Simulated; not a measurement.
# H_O (−1) in a 72-atom cell of SnO2 (P4_2/mnm), part 2 of 2

One charge state (−1) of a hydrogen on a lattice site in SnO2 (P4_2/mnm), run in a cell of 72 host atoms with 1 O taken out and 1 H put in.

Plane-wave PAW DFT, PBEsol and r2SCAN; relaxation and single points of a defect supercell at fixed charge in a uniform background.

So far: The structure; Geometry, PBEsol.

## (3) Single point on the relaxed structure

Level of this step: plane-wave PAW DFT, PBEsol; single point of a charged defect supercell on the structure relaxed with PBEsol; PAW set soft_1.

The relaxed structure is kept and the sampling changed to a 2×2×2 shifted mesh. This run also reports how far each state near the gap is spread.

The sampling is now a 2×2×2 shifted mesh.

Contents of qm1.point/input.yaml:

```yaml
crystal:
  checkpoint: "../qm1.relax.run"
  host: checkpoint
total_charge: -1
basis:
  ecutwfc: 420
  xc_grid: 2
hamiltonian:
  xc: pbesol
  pseudopotentials: { kind: paw, paw: { folder: soft_1 }, xc_functional: pbe }
kpoints:
  mp_grid: { grid: [2, 2, 2], shift: [0.5, 0.5, 0.5] }
scf:
  occupations: { method: fermi_dirac, width: 0.01 }
  max_iter: 60
output:
  forces: true
  eigenvalues: true
  charged_corrections:
    epsilon: [4.6, 4.6, 4.91]
    static_epsilon: [13.48, 13.48, 10.41]
    defect_position: [0.403126, 0.59683, 0.5]
  eigenstates: { localisation: true }
  populations: true
  band_densities: [{ bands: [v1, v1] }, { bands: [c1, c1] }]
  write_density: true
  write_potential: true
  volumetric_format: npy
checkpoint:
  read: "../qm1.relax.run"
  write: "../qm1.point.run"
  compress: false
  write_wavefunctions: false
  write_every: 100000
```

Command:

```bash
dft run input.yaml --threads 4 --pin off --max-ram 15073MiB --backend cpu --events-out ev --progress --plain --runs-dir out
```

Numbers of over 12 decimals in the logs are rounded to 6 here.

What it wrote:

```text
[...]
crystal.checkpoint: the structure is that of <dir>, a `relax` run, at its step 6: its result, under pbesol at a charge of -1 e; 72 atoms read, 0 with a starting moment; crystal.structure_sha256 for this input is
[...]
Crystal: 72 atoms, lattice volume = 876.309 Å³
Basis set: ecut = 420 eV, 17113 PW (Γ), exchange–correlation on 128×128×144 points (8 copies of the dense FFT grid, shifted against one another)
Bands: 382, of which v1, the nominal top of the filled ones, is band 310 counted from 1 (309 counted from 0)
Symmetry: 1 space group operations
[...]
k-points: 4 of 8 (time reversal used)
[...]
Stability of the state it starts from, as read at its close in the unpolarized treatment: not read negative (Ritz values of 1 − χ₀K, real part plus size of imaginary part, from 1.1 to 1.4, by its mixing steps under no symmetry)
[...]
iter 1 solved again at ethr=2.34e-6 eV; its pass at ethr=3.10e-3 eV (dr2=1.45e-2 eV) is discarded
[...]
SCF iter   7: F=-169160.919081 eV  HF=-169160.919081 eV  |F-HF|=2.15e-9  |Δ(HF+E_count)|=   6.28e-8  Δρ=3.24e-6  dr2=8.78e-8  ethr=1.61e-11  ⟨swp⟩=12.2  Hψ=11878  notcnv=0
SCF 1 converged in 7 iterations: F = -169160.919081 eV  dr2 = 8.78e-8
[...]
SCF converged after 7 iterations
Free energy (F): -169160.919081 eV
[...]
Internal energy: -169160.919081 eV  (E = F + TS)
E sigma→0 (E₀):  -169160.919081 eV
Fermi energy:    11.611669 eV
[...]
--- Forces (eV/Å), atoms counted from 1 ---
  atom   1  Sn     0.01703617     0.02801606     0.01600694
  atom   2  Sn     0.00271646     0.00021272     0.00295727
  [... 22 atoms left out ...]
  atom  25  Sn     0.08349058    -0.07768772     0.00334757
  [... 1 atom left out ...]
  atom  27  O     -0.07232192    -0.01343448    -0.07308412
  atom  28  H     -0.05456275     0.05104069    -0.00181299
  [... 1 atom left out ...]
  atom  30  O      0.03193192     0.04844414    -0.11268065
  [... 2 atoms left out ...]
  atom  33  O     -0.05453488    -0.03275768     0.11543074
  [... 2 atoms left out ...]
  atom  36  O      0.01436852     0.07160257     0.07667440
  [... 10 atoms left out ...]
  atom  47  O      0.03420511    -0.03304479     0.00226436
  [... 14 atoms left out ...]
  atom  62  Sn    -0.02269183     0.01330867     0.02739658
  [... 5 atoms left out ...]
  atom  68  Sn    -0.00980267     0.01934182    -0.03502437
  atom  69  O      0.09629926     0.03140830     0.06078778
  [... 3 atoms left out ...]
  max |Σ_I F_I| component: 5.71e-5 eV/Å
[...]
F Makov-Payne    = n/a  (the rows are of the electrons' constant alone; dft place-levels tells what screens the charge)
[...]
--- Band table (eV) ---
[...]
[... further k-points left out ...]
--- Löwdin populations: 72 sites ---
  site symbol       q [e]
     0     Sn     12.3323
     1     Sn     12.3310
  [... 22 atoms left out ...]
    24     Sn     12.3882
  [... 1 atom left out ...]
    26      O      6.7960
    27      H      1.2409
  [... 1 atom left out ...]
    29      O      6.7964
  [... 2 atoms left out ...]
    32      O      6.7965
  [... 2 atoms left out ...]
    35      O      6.7961
  [... 10 atoms left out ...]
    46      O      6.7926
  [... 14 atoms left out ...]
    61     Sn     12.3960
  [... 5 atoms left out ...]
    67     Sn     12.3966
    68      O      6.8005
  [... 3 atoms left out ...]
  spilling = 0.004892 (of n_electrons = 620.000000)
--- Band densities, each state counted as filled ---
  window                                       electrons  max residual (eV)  cut levels
  bands: [v1, v1]                               2.000000             2.6e-9           0
  bands: [c1, c1]                               2.000000             2.0e-4           0
```

Wall time 2.3 min (4 threads of Arm Neoverse V1, shared host); peak memory 5.6 GiB; 9.1 min of CPU time.

Reading the cycles: dr2 is the Hartree energy of the density residual (eV), the measure of convergence; HF is the Harris–Foulkes estimate of the energy, which meets the free energy F at convergence.

Under PBEsol at a 2×2×2 shifted mesh the largest force component on this structure is 0.12 eV/Å, so it isn't at rest in these settings.

States next to the filling edge at the first k-point, on the run's own zero (eigenstates.tsv). The participation number counts the atoms that a state is spread over, of 72; bands count from 0.

```
spin  band  energy (eV)  occupation  participation  largest share on  share
both   304        8.488        2.00           32.3               O11   0.06
both   305        8.543        2.00           28.8                O3   0.08
both   306        8.550        2.00           28.6               O39   0.07
both   307        8.578        2.00           37.3               O59   0.05
both   308        8.881        2.00           45.5               O16   0.03
both   309       11.207        2.00           69.6               H28   0.02
both   310       12.014        0.00           25.1              Sn25   0.13
both   311       12.239        0.00           21.3              Sn62   0.11
both   312       12.822        0.00           62.7              Sn68   0.03
both   313       13.010        0.00           64.5               H28   0.03
both   314       13.136        0.00           57.5              Sn25   0.05
```

Under PBEsol at the first k-point of a 2×2×2 shifted mesh, the highest filled state is spread over 70 of 72 atoms, and the lowest empty one, 0.81 eV above it, is spread over 25 of 72 atoms.

Valence electrons by atom (Löwdin), nearest atoms first, with the excess over far atoms of the same element, which can also hold differences between inequivalent host sites (the log counts sites from 0):

```
atom  distance from the centre (Å)  electrons  excess
 H28                          0.03      1.241       -
Sn68                          2.13     12.397   0.068
Sn62                          2.13     12.396   0.068
Sn25                          2.15     12.388   0.060
 O47                          2.58      6.793  -0.009
 O27                          2.85      6.796  -0.006
 O36                          2.85      6.796  -0.006
 O30                          2.86      6.796  -0.005
```

Smooth density of the highest filled band in the ab plane at fractional z = 0.500, through the centre, with atoms of Sn and O and H within 0.45 Å of it.

Ten even steps from '0' (-0.29 × 1e-2 Å⁻³) to '9' (4.31 × 1e-2 Å⁻³), each cell a mean:
```
011100000000000111000000000
037410000000001573100000000
035310111000001453101110000
011101111100000111111111000
000011111110000001111111100
000111001110000001100011100
000111001211000001110011000
000111112221100001111110000
000011111244210000111101321
000000011279410000000002751
000000001134210000000001430
000000000111110000000000000
011100000000000011000000000
037410000000000253000000000
036410111000001473001110000
012111111100000111011111000
000011111110000000111111100
000111001110000001100011100
000111001110000011100011000
000111111100000001111110000
000011111122100001111101321
000000000157300000000003761
000000000123100000000001431
000000000000000000000000000
```
Columns run along a (9.5 Å), rows up along b (9.5 Å). Atoms in or near the plane, at fractional coordinates: Sn at (0.25, 0.25), O at (0.40, 0.10), O at (0.10, 0.40), Sn at (0.24, 0.76), H at (0.41, 0.59), O at (0.09, 0.91), Sn at (0.75, 0.25), O at (0.90, 0.10), O at (0.59, 0.41), Sn at (0.75, 0.75), O at (0.90, 0.60), O at (0.60, 0.90).

Smooth density of the lowest empty band in the ab plane at fractional z = 0.500, through the centre, with atoms of Sn and O and H within 0.45 Å of it.

Ten steps, logarithmic in the rise over the least value, from '0' (-0.01 Å⁻³) to '9' (0.11 Å⁻³), each cell a mean:
```
444444444444444554444444444
455654444444445775444444444
447854555544445666544444444
445545666654444445444444444
444455567765444444444444444
444565027876544444444444444
444567558986544444444444444
444567899986544444444444444
444456888875444444444444554
444445677665555544444445665
444444555445666544444444544
444444444456665444444444444
455544444455654675444444444
467644444445546996444444444
456654444444446885555544444
445544444444444445665554444
444444444444444455655554444
444444444444444455543444444
444444444444444445544444444
444444444444444444554444444
444444444455444444444445544
444444444466444444444445665
444444444455444444444444564
444444444444444444444444444
```
Columns run along a (9.5 Å), rows up along b (9.5 Å). Atoms in or near the plane, at fractional coordinates: Sn at (0.25, 0.25), O at (0.40, 0.10), O at (0.10, 0.40), Sn at (0.24, 0.76), H at (0.41, 0.59), O at (0.09, 0.91), Sn at (0.75, 0.25), O at (0.90, 0.10), O at (0.59, 0.41), Sn at (0.75, 0.75), O at (0.90, 0.60), O at (0.60, 0.90).

Electrostatic potential energy in the ab plane at fractional z = 0.500, through the centre, with atoms of Sn and O and H within 0.45 Å of it. With pseudopotentials it is smooth inside the atoms' cores, unlike the true potential.

Values in eV, 13 rows by 16 columns, each cell a mean:
```
  4 -17  -2  14  14  14  13  12   6 -16  -3  15  15  14  13  12
  4 -22 -12   2   1   9  13  14   6 -22 -13   5   2   9  13  14
 15  10  -5  -6  -4  -8  11  15  15  11  -1 -10  -4 -10  10  15
 15  12  -6  -5  -2  -9  10  14  15  12  -3  -6   3 -12  10  15
 14  13   9   0  -2   7   1  10  14  13  10  -1  -4  -2 -17  -1
 12  13  14  14  13  11  -8   6  11  13  14  14  14   3 -23  -8
 10   4  12  15  15  14  12  11   9   2  11  15  15  15  12  10
  1 -27 -14  12  12  13  13  13  -1 -27 -14  12  12  13  13  13
 12  -6  -3  -8 -10   2  12  15  12  -4  -1  -8 -10   1  12  15
 16  12  -6   0   9 -13  10  15  15  12  -6  -1  10 -14  10  15
 15  13   2 -12 -10  -5   2  12  15  13   3 -12 -10  -5   1  12
 13  13  12   9   9  -4 -27 -10  13  13  12  10   9  -4 -27 -11
 11  12  14  15  15  11  -5   4  11  12  14  15  15  11  -4   4
```
Columns run along a (9.5 Å; values clipped at the 3rd and 97th percentile), rows up along b (9.5 Å). Atoms in or near the plane, at fractional coordinates: Sn at (0.25, 0.25), O at (0.40, 0.10), O at (0.10, 0.40), Sn at (0.24, 0.76), H at (0.41, 0.59), O at (0.09, 0.91), Sn at (0.75, 0.25), O at (0.90, 0.10), O at (0.59, 0.41), Sn at (0.75, 0.75), O at (0.90, 0.60), O at (0.60, 0.90).

## (4) Levels and charges at this geometry, r2SCAN

r2SCAN on the same structure is run to see how far the result rests on the functional, though not on the errors that semilocal functionals share; the sampling changes too, to one point at (¼, ¼, ¼), so differences hold both changes. This run also reports how far each state near the gap is spread.

The sampling is now one point at (¼, ¼, ¼).

Contents of qm1.r2scan/input.yaml:

```yaml
crystal:
  checkpoint: "../qm1.relax.run"
  host: checkpoint
total_charge: -1
basis:
  ecutwfc: 500
  xc_grid: 2
hamiltonian:
  xc: r2scan
  pseudopotentials: { kind: paw, paw: { folder: soft_1 } }
kpoints:
  mp_grid: { grid: [1, 1, 1], shift: [0.25, 0.25, 0.25] }
scf:
  occupations: { method: fermi_dirac, width: 0.01 }
  max_iter: 60
output:
  forces: true
  eigenvalues: true
  charged_corrections:
    epsilon: [4.6, 4.6, 4.91]
    static_epsilon: [13.48, 13.48, 10.41]
    defect_position: [0.403126, 0.59683, 0.5]
  eigenstates: { localisation: true }
  populations: true
  band_densities: [{ bands: [v1, v1] }, { bands: [c1, c1] }]
  write_density: true
  write_potential: true
  volumetric_format: npy
checkpoint:
  write: "../qm1.r2scan.run"
  compress: false
  write_wavefunctions: false
  write_every: 100000
```

What it wrote:

```text
[...]
Crystal: 72 atoms, lattice volume = 876.309 Å³
Basis set: ecut = 500 eV, 22255 PW (Γ), exchange–correlation on 144×144×144 points (8 copies of the dense FFT grid, shifted against one another)
Bands: 382, of which v1, the nominal top of the filled ones, is band 310 counted from 1 (309 counted from 0)
Symmetry: 1 space group operations
[...]
k-points: 1
[...]
SCF iter   1: F=—  HF=-171665.829228 eV  |F-HF|=—  |Δ(HF+E_count)|=         —  Δρ=7.81e-2  dr2=4.29e1  dr2_τ=5.71e0  ethr=3.10e-3  ⟨swp⟩=5.0  Hψ=1368  notcnv=0  defer=49
[...]
SCF iter  10: F=-171664.284722 eV  HF=-171664.284722 eV  |F-HF|=1.22e-9  |Δ(HF+E_count)|=   3.47e-8  Δρ=2.15e-6  dr2=2.70e-8  dr2_τ=3.56e-9  ethr=1.61e-11  ⟨swp⟩=21.0  Hψ=3491  notcnv=0
SCF 1 converged in 10 iterations: F = -171664.284722 eV  dr2 = 2.70e-8
[...]
SCF converged after 10 iterations
[...]
atom  69  O     -0.00936387    -0.03565245    -0.01045188
  [... 3 atoms left out ...]
  max |Σ_I F_I| component: 1.18e-3 eV/Å
[...]
--- Band table (eV) ---
[...]
--- Löwdin populations: 72 sites ---
  site symbol       q [e]
     0     Sn     12.2045
     1     Sn     12.1987
  [... 22 atoms left out ...]
    24     Sn     12.2447
  [... 1 atom left out ...]
    26      O      6.8603
    27      H      1.2924
  [... 1 atom left out ...]
    29      O      6.8616
  [... 2 atoms left out ...]
    32      O      6.8617
  [... 2 atoms left out ...]
    35      O      6.8604
  [... 10 atoms left out ...]
    46      O      6.8574
  [... 14 atoms left out ...]
    61     Sn     12.2621
  [... 5 atoms left out ...]
    67     Sn     12.2626
    68      O      6.8644
  [... 3 atoms left out ...]
  spilling = 0.005009 (of n_electrons = 620.000000)
--- Band densities, each state counted as filled ---
  window                                       electrons  max residual (eV)  cut levels
  bands: [v1, v1]                               2.000000             2.1e-9           0
  bands: [c1, c1]                               2.000000             1.9e-4           0
[key lines of the parts left out:]
Free energy (F): -171664.284722 eV
Fermi energy:    11.976359 eV
```

Wall time 56 s (4 threads); peak memory 2.5 GiB; 3.6 min of CPU time.

Under r2SCAN at one point at (¼, ¼, ¼) the largest force component on this structure is 0.07 eV/Å.

Under r2SCAN at one point at (¼, ¼, ¼), the highest filled state is spread over 69 of 72 atoms, and the lowest empty one, 0.76 eV above it, is spread over 22 of 72 atoms.

Smooth density of the highest filled band in the ab plane at fractional z = 0.500, through the centre, with atoms of Sn and O and H within 0.45 Å of it.

Ten even steps from '_' (-0.36 × 1e-2 Å⁻³) to '@' (3.90 × 1e-2 Å⁻³), each cell a mean:
```
__........____________......__......______________....
__::**++..__..............__..--**--..__..............
..--**--................____..==++::................__
__..........::..........____......__....::::::......__
______................____________..........::......__
____....::..____......________......::______::::....__
____........__....____________......::..__..::....____
____............____........__......::::::::........__
____..........____..--==::......................----..
__..........____..::##@@==....__..............--##++..
........________..::--==::..________________..::--::__
....____________..........______________________..__..
..__......________......________....______________....
__::++==..__..........______..::++==..____............
__--**--................____..==%%==..__............__
__..::......::::::......____..::::..__..............__
______..........::::....____________........::......__
____....::..____..::....________......______........__
____....::..____..::....________........__..::....____
____....::::::::....__..______........::..::........__
____........::........--::____..................----..
__..................++##--..__................--##++..
__......__________..----..__......__________..::==::..
....________________..____....__________________..____
```
Columns run along a (9.5 Å), rows up along b (9.5 Å). Atoms in or near the plane, at fractional coordinates: Sn at (0.25, 0.25), O at (0.40, 0.10), O at (0.10, 0.40), Sn at (0.24, 0.76), H at (0.41, 0.59), O at (0.09, 0.91), Sn at (0.75, 0.25), O at (0.90, 0.10), O at (0.59, 0.41), Sn at (0.75, 0.75), O at (0.90, 0.60), O at (0.60, 0.90).

## (5) Results

- charge: −1
- total moment: none, the run has no spin polarisation
- energy gained in the first finished relaxation of this state as set up: 1.59 eV, from the randomly displaced start
- largest displacement from the ideal sites (PBEsol): 0.09 Å
- neighbours of H28 (PBEsol): Sn 2.10, Sn 2.11, Sn 2.19, O 2.55, O 2.86, O 2.86, O 2.87, O 2.87, O 2.88, O 2.88, O 2.88, O 2.88 Å
- move of H28 off its site: 0.03 Å
- highest filled state at the first k-point (PBEsol, 2×2×2 shifted mesh): spread over 70 of 72 atoms
- lowest empty state at the first k-point (PBEsol, 2×2×2 shifted mesh): 0.81 eV above it, spread over 25 of 72 atoms
- highest filled state at the first k-point (r2SCAN, one point at (¼, ¼, ¼)): spread over 69 of 72 atoms
- lowest empty state at the first k-point (r2SCAN, one point at (¼, ¼, ¼)): 0.76 eV above it, spread over 22 of 72 atoms

What this shows: At charge −1 the cell relaxes by 1.59 eV from its start (a figure that depends in part on that start) in its first finished relaxation; after the last one (PBEsol) atoms stand up to 0.09 Å from the ideal sites; at the first k-point (PBEsol, 2×2×2 shifted mesh) the highest filled state is spread over 70 of 72 atoms and the lowest empty one lies 0.81 eV above it. The energy fell by 1.590 eV from the randomly displaced start; against the sites as typed, Sn25 ends farthest off, by 0.09 Å, once the mean shift is taken out. Under PBEsol at a 2×2×2 shifted mesh the largest force component on this structure is 0.12 eV/Å, so it isn't at rest in these settings. What this leaves open (PBEsol results): PBEsol makes the gap too small and tends to spread out bound carriers; spin–orbit coupling, which can matter with heavy atoms, is left out; force components of up to 0.12 eV/Å remain in a run at the final settings.

[Logs are printed without paths, hosts, clocks, repeated set-up lines and the standing remarks that a program may print on its own settings, such as how far it seeks lower states.]

[Hosts, paths, dates, database ids (printed as entryN), source tags and the programs' standing remarks are cut or masked in the printed files.]

[A defect's name tells the site on which it was built; relaxed atoms can leave that site.]

[For some hosts the program warned that the k-mesh of the response run may be too coarse for force constants and the static dielectric constant; such warnings are not shown here.]
